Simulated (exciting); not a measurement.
Consider Cu2O (Cuprite), space group Pn-3m.

```xyz
6
Lattice="4.2600 0.0000 0.0000 0.0000 4.2600 0.0000 0.0000 0.0000 4.2600" Properties=species:S:1:pos:R:3 pbc="T T T"
Cu    3.1950    1.0650    3.1950
Cu    3.1950    3.1950    1.0650
Cu    1.0650    3.1950    3.1950
Cu    1.0650    1.0650    1.0650
O     2.1300    2.1300    2.1300
O     0.0000    0.0000    0.0000
```

Absorber: atom 1, with 2 O at 1.84 Å (linear, site symmetry -3m). Method: exciting, all-electron LAPW+lo, LDA, exchange and screened direct term (singlet BSE), 4×4×4 shifted k points, 28 conduction bands, |G+q| up to 3 bohr⁻¹, full RPA screening with nempty = 54, Lorentzian half width 0.78 eV.

The database entry behind the starting cell differs from later determinations by our own check (0.1 to 0.3 % short, probably kX units), so it need not match the best structure at ambient conditions.

**Question.** What does the Cu K spectrum look like, and is there a bound core exciton?

Bound core exciton? No bright one: the first bright state (over 5 % of the brightest) lies at 0.52 eV from the Kohn–Sham onset and at 0.34 eV from the lowest bare transition of its own mesh; weaker or dark states reach down to -0.33 eV. Maxima (height): 1.5 eV (0.48), 12.3 eV (0.96) and 14.7 eV (1.00).

Energy from the Kohn–Sham onset, core level to the lowest empty state found on the meshes used; Im ε in relative units:

```tsv
E (eV)	Im ε
-4.0	0.03
-3.5	0.03
-3.0	0.03
-2.5	0.04
-2.0	0.05
-1.5	0.06
-1.0	0.08
-0.5	0.12
0.0	0.18
0.5	0.30
1.0	0.44
1.5	0.48
2.0	0.45
2.5	0.39
3.0	0.35
3.5	0.33
4.0	0.33
4.5	0.35
5.0	0.37
5.5	0.39
6.0	0.40
6.5	0.43
7.0	0.48
7.5	0.53
8.0	0.55
8.5	0.56
9.0	0.57
9.5	0.60
10.0	0.64
10.5	0.67
11.0	0.74
11.5	0.85
12.0	0.94
12.5	0.96
13.0	0.92
13.5	0.89
14.0	0.95
14.5	1.00
15.0	0.98
15.5	0.91
16.0	0.83
16.5	0.77
17.0	0.73
17.5	0.72
18.0	0.71
18.5	0.64
19.0	0.58
19.5	0.54
```

Binding energies aren't converged on 64 k points, and fine structure above the first lines is partly noise of the mesh. The kernel cutoff is low for a compact core orbital, so the effect of exchange is a lower bound. The zero comes from the unshifted 4×4×4 ground-state mesh; it is exact only where the band minimum lies on that mesh. The structure is a published determination, not relaxed.

Wall times in the study that this comes from, which may hold more runs than are used here (exciting, LDA, LAPW, Cu2O, 6 atoms, k-mesh 4×4×4), all on 4 MPI ranks of Arm Neoverse V1, shared host:

| run | empty bands | runs | wall time |
| --- | --- | --- | --- |
| SCF | – | 2 | 2 to 2.1 min each |
| core-level BSE | 28 | 1 | 27 min |

Each time is that of one step. Some steps read the files of earlier runs, which need not all be listed here.

[Banner, clock and machine lines of the logs are left out without a mark of their own.]

[Logs are printed without paths, hosts, clocks, repeated set-up lines and the standing remarks that a program may print on its own settings, such as how far it seeks lower states.]

[Hosts, paths, dates, database ids (printed as entryN), source tags and the programs' standing remarks are cut or masked in the printed files.]
